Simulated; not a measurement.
# BeH2 (Ibam): the host for defect calculations, part 2 of 2

Aim: the runs on the perfect crystal BeH2 (Ibam) that a defect calculation needs first.

Plane-wave PAW DFT, PBEsol; single point of the host's primitive cell on a dense mesh (the session's first sound run).

So far: The structure; Primitive cell on a dense mesh; Self-consistent run; Defect free supercell relaxed from its symmetric sites.

## Step 5: Defect free supercell relaxed from displaced atoms

This step: plane-wave PAW DFT, PBEsol; relaxation of the defect-free supercell from random displacements, a test of the host's stability.

The input, pristine.rattled/input.yaml:

```yaml
crystal:
  lattice:
    - [7.9866523016, 0.0, 0.0]
    - [1.9966630754, -4.3786797741, 3.7688860799]
    - [1.9966630754, -4.3786797741, -3.7688860799]
  atoms:
    - { symbol: Be, position: [0.25, 0.25, 0.75] }
    - { symbol: Be, position: [0.25, 0.75, 0.25] }
    - { symbol: Be, position: [0.3934093855, 0.8319064995, 0.8319064995] }
    - { symbol: Be, position: [0.274684115, 0.3319064995, 0.3319064995] }
    - { symbol: Be, position: [0.225315885, 0.6680935005, 0.6680935005] }
    - { symbol: Be, position: [0.1065906145, 0.1680935005, 0.1680935005] }
    - { symbol: H, position: [0.3255428101, 0.743546033, 0.43555533] }
    - { symbol: H, position: [0.3255428101, 0.43555533, 0.743546033] }
    - { symbol: H, position: [0.0849065084, 0.93555533, 0.243546033] }
    - { symbol: H, position: [0.4150934916, 0.756453967, 0.06444467] }
    - { symbol: H, position: [0.4606903432, 0.3197291422, 0.3197291422] }
    - { symbol: H, position: [0.2195805146, 0.8197291422, 0.8197291422] }
    - { symbol: H, position: [0.0393096568, 0.6802708578, 0.6802708578] }
    - { symbol: H, position: [0.2804194854, 0.1802708578, 0.1802708578] }
    - { symbol: H, position: [0.0849065084, 0.243546033, 0.93555533] }
    - { symbol: H, position: [0.4150934916, 0.06444467, 0.756453967] }
    - { symbol: H, position: [0.1744571899, 0.56444467, 0.256453967] }
    - { symbol: H, position: [0.1744571899, 0.256453967, 0.56444467] }
    - { symbol: Be, position: [0.75, 0.25, 0.75] }
    - { symbol: Be, position: [0.75, 0.75, 0.25] }
    - { symbol: Be, position: [0.8934093855, 0.8319064995, 0.8319064995] }
    - { symbol: Be, position: [0.774684115, 0.3319064995, 0.3319064995] }
    - { symbol: Be, position: [0.725315885, 0.6680935005, 0.6680935005] }
    - { symbol: Be, position: [0.6065906145, 0.1680935005, 0.1680935005] }
    - { symbol: H, position: [0.8255428101, 0.743546033, 0.43555533] }
    - { symbol: H, position: [0.8255428101, 0.43555533, 0.743546033] }
    - { symbol: H, position: [0.5849065084, 0.93555533, 0.243546033] }
    - { symbol: H, position: [0.9150934916, 0.756453967, 0.06444467] }
    - { symbol: H, position: [0.9606903432, 0.3197291422, 0.3197291422] }
    - { symbol: H, position: [0.7195805147, 0.8197291422, 0.8197291422] }
    - { symbol: H, position: [0.5393096568, 0.6802708578, 0.6802708578] }
    - { symbol: H, position: [0.7804194853, 0.1802708578, 0.1802708578] }
    - { symbol: H, position: [0.5849065084, 0.243546033, 0.93555533] }
    - { symbol: H, position: [0.9150934916, 0.06444467, 0.756453967] }
    - { symbol: H, position: [0.6744571899, 0.56444467, 0.256453967] }
    - { symbol: H, position: [0.6744571899, 0.256453967, 0.56444467] }
basis:
  ecutwfc: 420
  xc_grid: 2
hamiltonian:
  xc: pbesol
kpoints:
  mp_grid: { grid: [1, 1, 1] }
scf:
  occupations: { method: fermi_dirac, width: 0.01 }
  max_iter: 80
output:
  forces: true
relax:
  f_tol: 0.01
  max_steps: 120
  random_displacement: { amplitude: 0.08, seed: 57 }
checkpoint:
  write: "../pristine.rattled.run"
  compress: false
  write_wavefunctions: false
  write_every: 100000
```

Command:

```sh
$ dft run input.yaml --threads 4 --pin off --max-ram 7536MiB --backend cpu --events-out ev --progress --plain --runs-dir out
```

Numbers of over 12 decimals in the logs are rounded to 6 here.

The program printed:

```text
[...]
Crystal: 36 atoms, lattice volume = 263.603 Å³
Basis set: ecut = 420 eV, 5163 PW (Γ), exchange–correlation on 108×90×90 points (8 copies of the dense FFT grid, shifted against one another)
Bands: 60, of which v1, the nominal top of the filled ones, is band 24 counted from 1 (23 counted from 0)
Symmetry: 1 space group operations
k-points: 1
[...]
SCF iter   1: F=—  HF=-1461.671432 eV  |F-HF|=—  |Δ(HF+E_count)|=         —  Δρ=1.14e-2  dr2=2.55e-1  ethr=1.77e-3  ⟨swp⟩=8.0  Hψ=337  notcnv=0  defer=10
[...]
SCF iter   6: F=-1461.613858 eV  HF=-1461.613858 eV  |F-HF|=2.57e-8  |Δ(HF+E_count)|=   1.25e-6  Δρ=3.51e-6  dr2=4.25e-8  ethr=2.08e-9  ⟨swp⟩=2.0  Hψ=125  notcnv=0
SCF 1 converged in 6 iterations: F = -1461.613858 eV  dr2 = 4.25e-8
[...]
relax step   1: F+E_penalty+E_count = -1461.61385801 eV  Δ(F+E_penalty+E_count) = +0.000e0 eV  max|allowed force component| = 1.616e0 eV/Å  Δτ_max = 0.0000 Å  (6 SCF iters, dr2 threshold 2.50e-6 eV, accepted)
[...]
relax step   2: F+E_penalty+E_count = -1462.43776918 eV  Δ(F+E_penalty+E_count) = -8.239e-1 eV  max|allowed force component| = 7.771e-1 eV/Å  Δτ_max = 0.1267 Å  (4 SCF iters, dr2 threshold 1.00e-4 eV, accepted)
relax step   3: F+E_penalty+E_count = -1462.63671203 eV  Δ(F+E_penalty+E_count) = -1.989e-1 eV  max|allowed force component| = 1.080e-1 eV/Å  Δτ_max = 0.0762 Å  (4 SCF iters, dr2 threshold 3.77e-5 eV, accepted)
relax step   4: F+E_penalty+E_count = -1462.55085031 eV  Δ(F+E_penalty+E_count) = +8.586e-2 eV  max|allowed force component| = 5.909e-1 eV/Å  Δτ_max = 0.1201 Å  (5 SCF iters, dr2 threshold 7.29e-7 eV, rejected (line search))
relax step   5: F+E_penalty+E_count = -1462.64800696 eV  Δ(F+E_penalty+E_count) = -1.129e-2 eV  max|allowed force component| = 2.218e-2 eV/Å  Δτ_max = 0.0340 Å  (6 SCF iters, accepted)
relax step   6: F+E_penalty+E_count = -1462.64856363 eV  Δ(F+E_penalty+E_count) = -5.567e-4 eV  max|allowed force component| = 1.396e-2 eV/Å  Δτ_max = 0.0100 Å  (5 SCF iters, accepted)
SCF iter   1: F=—  HF=-1462.648703 eV  |F-HF|=—  |Δ(HF+E_count)|=         —  Δρ=3.13e-4  dr2=1.65e-4  ethr=3.55e-6  ⟨swp⟩=2.0  Hψ=108  notcnv=0  defer=29
[...]
SCF iter   4: F=-1462.648706 eV  HF=-1462.648705 eV  |F-HF|=2.66e-9  |Δ(HF+E_count)|=   3.17e-9  Δρ=1.58e-6  dr2=5.92e-9  ethr=1.85e-10  ⟨swp⟩=2.0  Hψ=140  notcnv=0
SCF 7 converged in 4 iterations: F = -1462.648706 eV  dr2 = 5.92e-9
relax step   7: F+E_penalty+E_count = -1462.64870550 eV  Δ(F+E_penalty+E_count) = -1.419e-4 eV  max|allowed force component| = 4.778e-3 eV/Å  Δτ_max = 0.0062 Å  (4 SCF iters, accepted)
SCF converged after 4 iterations
Free energy (F): -1462.648706 eV
[...]
Internal energy: -1462.648706 eV  (E = F + TS)
E sigma→0 (E₀):  -1462.648706 eV
Fermi energy:    1.410814 eV
[...]
--- Forces (eV/Å), atoms counted from 1 ---
  atom   1  Be     0.00098805     0.00082376     0.00177606
  atom   2  Be     0.00044361    -0.00020373    -0.00477907
  atom   3  Be     0.00102508    -0.00250793    -0.00295304
  atom   4  Be    -0.00124075     0.00264986     0.00048929
  atom   5  Be     0.00053915    -0.00027763    -0.00190767
  atom   6  Be    -0.00042202     0.00300156    -0.00206247
  atom   7  H     -0.00068872     0.00247857     0.00145499
  atom   8  H      0.00147249    -0.00191484    -0.00022732
  atom   9  H     -0.00017156    -0.00154930     0.00100996
  atom  10  H     -0.00095669     0.00174131     0.00106796
  atom  11  H     -0.00021614     0.00027095    -0.00101597
  atom  12  H     -0.00147467    -0.00042370     0.00468526
  atom  13  H     -0.00016603    -0.00034107     0.00009785
  atom  14  H      0.00184774    -0.00194639     0.00140983
  atom  15  H     -0.00087977    -0.00093026    -0.00139717
  atom  16  H      0.00104207    -0.00013892    -0.00150152
  atom  17  H      0.00003875    -0.00077498     0.00155643
  atom  18  H     -0.00112918     0.00014192    -0.00022766
  atom  19  Be    -0.00003830     0.00102410     0.00213354
  atom  20  Be    -0.00014616    -0.00019869    -0.00333613
  atom  21  Be    -0.00074458    -0.00181639    -0.00042854
  atom  22  Be    -0.00072830     0.00255744    -0.00047707
  atom  23  Be     0.00079333    -0.00079747     0.00035944
  atom  24  Be     0.00100981     0.00208505     0.00025723
  atom  25  H     -0.00014152     0.00007878     0.00060908
  atom  26  H      0.00102062    -0.00099414    -0.00088546
  atom  27  H     -0.00052949    -0.00089612     0.00058695
  atom  28  H      0.00116501     0.00195238    -0.00045039
  atom  29  H     -0.00020137    -0.00051829     0.00266520
  atom  30  H     -0.00006154    -0.00048084     0.00197393
  atom  31  H     -0.00030338     0.00060206     0.00133590
  atom  32  H      0.00026224    -0.00034830    -0.00031972
  atom  33  H     -0.00078241    -0.00152350    -0.00045447
  atom  34  H      0.00033798     0.00002534    -0.00089114
  atom  35  H     -0.00087472    -0.00076255     0.00126282
  atom  36  H     -0.00009011    -0.00008429    -0.00147208
  max |Σ_I F_I| component: 5.51e-5 eV/Å
--- Relaxed structure (7 steps of the walk, 6 accepted, 0 SCFs on fresh bases) ---
  F+E_penalty+E_count = -1462.64870550 eV   max|allowed force component| = 4.778e-3 eV/Å
  atoms:
    - { symbol: Be, position: [0.249869, 0.240559, 0.757896] }
    - { symbol: Be, position: [0.250744, 0.761143, 0.240794] }
    - { symbol: Be, position: [0.394321, 0.826560, 0.826832] }
    - { symbol: Be, position: [0.274074, 0.338894, 0.336953] }
    - { symbol: Be, position: [0.226567, 0.662607, 0.661954] }
    - { symbol: Be, position: [0.106314, 0.174973, 0.172017] }
    - { symbol: H, position: [0.328673, 0.748755, 0.431463] }
    - { symbol: H, position: [0.329456, 0.430015, 0.742247] }
    - { symbol: H, position: [0.082368, 0.940645, 0.241545] }
    - { symbol: H, position: [0.419099, 0.760070, 0.061090] }
    - { symbol: H, position: [0.458453, 0.324042, 0.321010] }
    - { symbol: H, position: [0.221638, 0.812563, 0.820458] }
    - { symbol: H, position: [0.042194, 0.677548, 0.677786] }
    - { symbol: H, position: [0.279055, 0.187522, 0.179718] }
    - { symbol: H, position: [0.081592, 0.242057, 0.937817] }
    - { symbol: H, position: [0.418204, 0.060825, 0.756638] }
    - { symbol: H, position: [0.171390, 0.571348, 0.256044] }
    - { symbol: H, position: [0.171751, 0.253294, 0.567548] }
    - { symbol: Be, position: [0.750175, 0.240792, 0.758305] }
    - { symbol: Be, position: [0.750457, 0.760720, 0.240572] }
    - { symbol: Be, position: [0.894324, 0.826873, 0.826518] }
    - { symbol: Be, position: [0.774061, 0.338873, 0.337010] }
    - { symbol: Be, position: [0.726590, 0.662492, 0.662017] }
    - { symbol: Be, position: [0.606312, 0.174601, 0.172386] }
    - { symbol: H, position: [0.828788, 0.747345, 0.430942] }
    - { symbol: H, position: [0.829422, 0.430466, 0.743602] }
    - { symbol: H, position: [0.582072, 0.940389, 0.241730] }
    - { symbol: H, position: [0.918718, 0.759766, 0.060838] }
    - { symbol: H, position: [0.958451, 0.323727, 0.321310] }
    - { symbol: H, position: [0.721591, 0.814986, 0.818078] }
    - { symbol: H, position: [0.542208, 0.676929, 0.678433] }
    - { symbol: H, position: [0.779060, 0.186158, 0.181130] }
    - { symbol: H, position: [0.581912, 0.241846, 0.938077] }
    - { symbol: H, position: [0.918558, 0.061059, 0.757045] }
    - { symbol: H, position: [0.671407, 0.570867, 0.255110] }
    - { symbol: H, position: [0.671714, 0.254236, 0.568054] }
```

The job ended after 3 s (4 threads of Arm Neoverse V2, shared host; peak memory 0.36 GiB; 10 s of CPU time).

The steps of the relaxation:

| step | energy less that of the first step (eV) | largest force component (eV/Å) |
| --- | --- | --- |
| 1 | 0.0000 | 1.6160 |
| 2 | -0.8239 | 0.7771 |
| 3 | -1.0229 | 0.1080 |
| 4 | -0.9370 | 0.5909 |
| 5 | -1.0341 | 0.0222 |
| 6 | -1.0347 | 0.0140 |
| 7 | -1.0348 | 0.0048 |

Relaxation step 4 was tried and not accepted.

The atoms that moved most (Å, from the sites as typed, ahead of the random displacement, the mean shift of all atoms taken out):

| atom | dx | dy | dz | length |
| --- | --- | --- | --- | --- |
| Be2 | 0.007 | -0.008 | 0.072 | 0.073 |
| Be20 | 0.003 | -0.005 | 0.071 | 0.072 |
| Be19 | -0.003 | 0.005 | -0.071 | 0.071 |
| Be1 | -0.007 | 0.008 | -0.070 | 0.071 |
| Be22 | 0.016 | -0.052 | 0.002 | 0.055 |
| Be4 | 0.016 | -0.052 | 0.003 | 0.054 |
| Be23 | -0.016 | 0.052 | -0.003 | 0.054 |
| Be5 | -0.016 | 0.052 | -0.002 | 0.054 |

The relaxed structure:

```xyz
36
Lattice="7.9867 0.0000 0.0000 1.9967 -4.3787 3.7689 1.9967 -4.3787 -3.7689" Properties=species:S:1:pos:R:3 pbc="T T T"
Be    3.9892   -4.3719   -1.9498
Be    4.0031   -4.3872    1.9611
Be    6.4506   -7.2397   -0.0010
Be    3.5384   -2.9593    0.0073
Be    4.4542   -5.7998    0.0025
Be    1.5419   -1.5194    0.0111
H     4.9815   -5.1678    1.1958
H     4.9719   -5.1330   -1.1768
H     3.0183   -5.1764    2.6348
H     4.9868   -3.5956    2.6344
H     4.9495   -2.8245    0.0114
H     5.0307   -7.1505   -0.0298
H     3.0431   -5.9346   -0.0009
H     2.9620   -1.6080    0.0294
H     3.0075   -5.1663   -2.6222
H     4.9722   -3.5794   -2.6224
H     3.0209   -3.6229    1.1883
H     3.0107   -3.5942   -1.1844
Be    7.9863   -4.3747   -1.9504
Be    7.9929   -4.3843    1.9604
Be   10.4439   -7.2397    0.0013
Be    7.5317   -2.9595    0.0070
Be    8.4476   -5.7996    0.0018
Be    5.5352   -1.5193    0.0083
H     8.9719   -5.1593    1.1925
H     8.9685   -5.1409   -1.1802
H     7.0091   -5.1761    2.6332
H     8.9760   -3.5932    2.6342
H     8.9427   -2.8244    0.0091
H     9.0238   -7.1507   -0.0117
H     7.0366   -5.9347   -0.0057
H     6.9554   -1.6082    0.0190
H     7.0034   -5.1665   -2.6240
H     8.9697   -3.5822   -2.6231
H     7.0115   -3.6167    1.1901
H     7.0066   -3.6005   -1.1827
```

The relaxation ends 29 meV an atom lower than the displaced start, with a largest force component of 0.0048 eV/Å.

## Step 6: Outcome

| Property | Result |
| --- | --- |
| supercell relaxed in its symmetry less the displaced and relaxed one | 0.000 eV |
| energy an atom at the zone centre alone less that on the dense mesh | -0.040 eV |

**Reading.** Step 4: From the first step to the last the energy fell by 0.126 eV, and the largest move was 0.07 Å (Be1 and 3 other atoms alike). Judged within 0.08 Å, the space group went from Ibam to C2/m. Step 5: The energy fell by 1.035 eV from the randomly displaced start; against the sites as typed, Be2 ends farthest off, by 0.07 Å, once the mean shift is taken out. The displaced cell ends within 0.01 eV of the symmetric one relaxed in its symmetry; both have left the space group of the host as typed, so the structure that they share lies below it at these k-points. All at zero temperature.

[Logs are printed without paths, hosts, clocks, repeated set-up lines and the standing remarks that a program may print on its own settings, such as how far it seeks lower states.]

[Hosts, paths, dates, database ids (printed as entryN), source tags and the programs' standing remarks are cut or masked in the printed files.]

[Runs of the host that timed out are not shown.]

[For some hosts the program warned that the k-mesh of the response run may be too coarse for force constants and the static dielectric constant; such warnings are not always shown.]
